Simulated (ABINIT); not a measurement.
Two runs on RbHO (P2_1/m).

```
Rb H O
1.0
     4.17236    0.00000    0.00000
     0.00000    4.15620    0.00000
    -1.45568    0.00000    5.77173
Rb H O
2 2 2
Direct
  0.17334 0.25000 0.28828
  0.82666 0.75000 0.71172
  0.47785 0.25000 0.92235
  0.52215 0.75000 0.07765
  0.32904 0.25000 0.76989
  0.67096 0.75000 0.23011
```

The cell and positions are those that the Materials Project relaxed with its own functionals (PBE, PBE+U or r2SCAN), kept fixed.

The first (ABINIT, G0W0 on LDA, norm-conserving files, 2×2×2 mesh, 82 bands, screening to 106.1 eV, Godby-Needs plasmon pole) moved the gap on the mesh from 3.00 eV to 5.49 eV.

What gap does the second give (ABINIT, evGW on LDA, norm-conserving files, 2×2×2 mesh, 82 bands, screening to 106.1 eV, Godby-Needs plasmon pole, carried to self-consistency)?

6.60 eV, that is +1.11 eV from the first. Updating W too weakens the screening and widens the gap further.

The 2×2×2 mesh is coarse for this cell, which bears on the long-range parts of exchange and screening.

In the updated screening the q = 0 part is built from Kohn-Sham bands under a rigid shift, the other q from the quasiparticle levels.

Measured cost of this study's runs, whether or not they are used above (ABINIT, LDA, RbHO, 6 atoms, cutoff 36 Ha), all on 4 MPI ranks of Arm Neoverse V1, shared host:

| run | k-mesh | bands | screening cutoff | frequencies | runs | wall time |
| --- | --- | --- | --- | --- | --- | --- |
| SCF | 6×6×4 | – | – | – | 1 | 1.8 min |
| states at fixed density | 2×2×2 | 90 | – | – | 1 | 41 s |
| screening | 2×2×2 | 82 | 3.9 Ha | plasmon pole | 1 | 22 s |
| G0W0 self-energy | 2×2×2 | 82 | 3.9 Ha | plasmon pole | 1 | 7.9 s |
| screening, one cycle | 2×2×2 | 82 | 3.9 Ha | plasmon pole | 8 | 11 to 14 s each |
| evGW self-energy, one cycle | 2×2×2 | 82 | 3.9 Ha | plasmon pole | 4 | 88 to 89 s each |

Each time is that of one step. Some steps read the files of earlier runs, which need not all be listed here.

[Paths, hosts, dates, memory and timing lines, banners, echoed tables and standing remarks are left out of the program output.]

[Logs are printed without paths, hosts, clocks, repeated set-up lines and the standing remarks that a program may print on its own settings, such as how far it seeks lower states.]

[Runs of the session that timed out or met a known fault of the program may be left out.]

[Hosts, paths, dates, database ids (printed as entryN), source tags and the programs' standing remarks are cut or masked in the printed files.]

[G0W0 gaps are taken among the corrected bands and points alone; a level outside them can change the order at an edge.]

[Where the unnamed code stands beside ABINIT at settings called matched, ABINIT's density can come from a denser mesh and the files from another edition; pairs whose starting gaps differed by over 0.03 eV were left out, so agreement reads better than it is.]
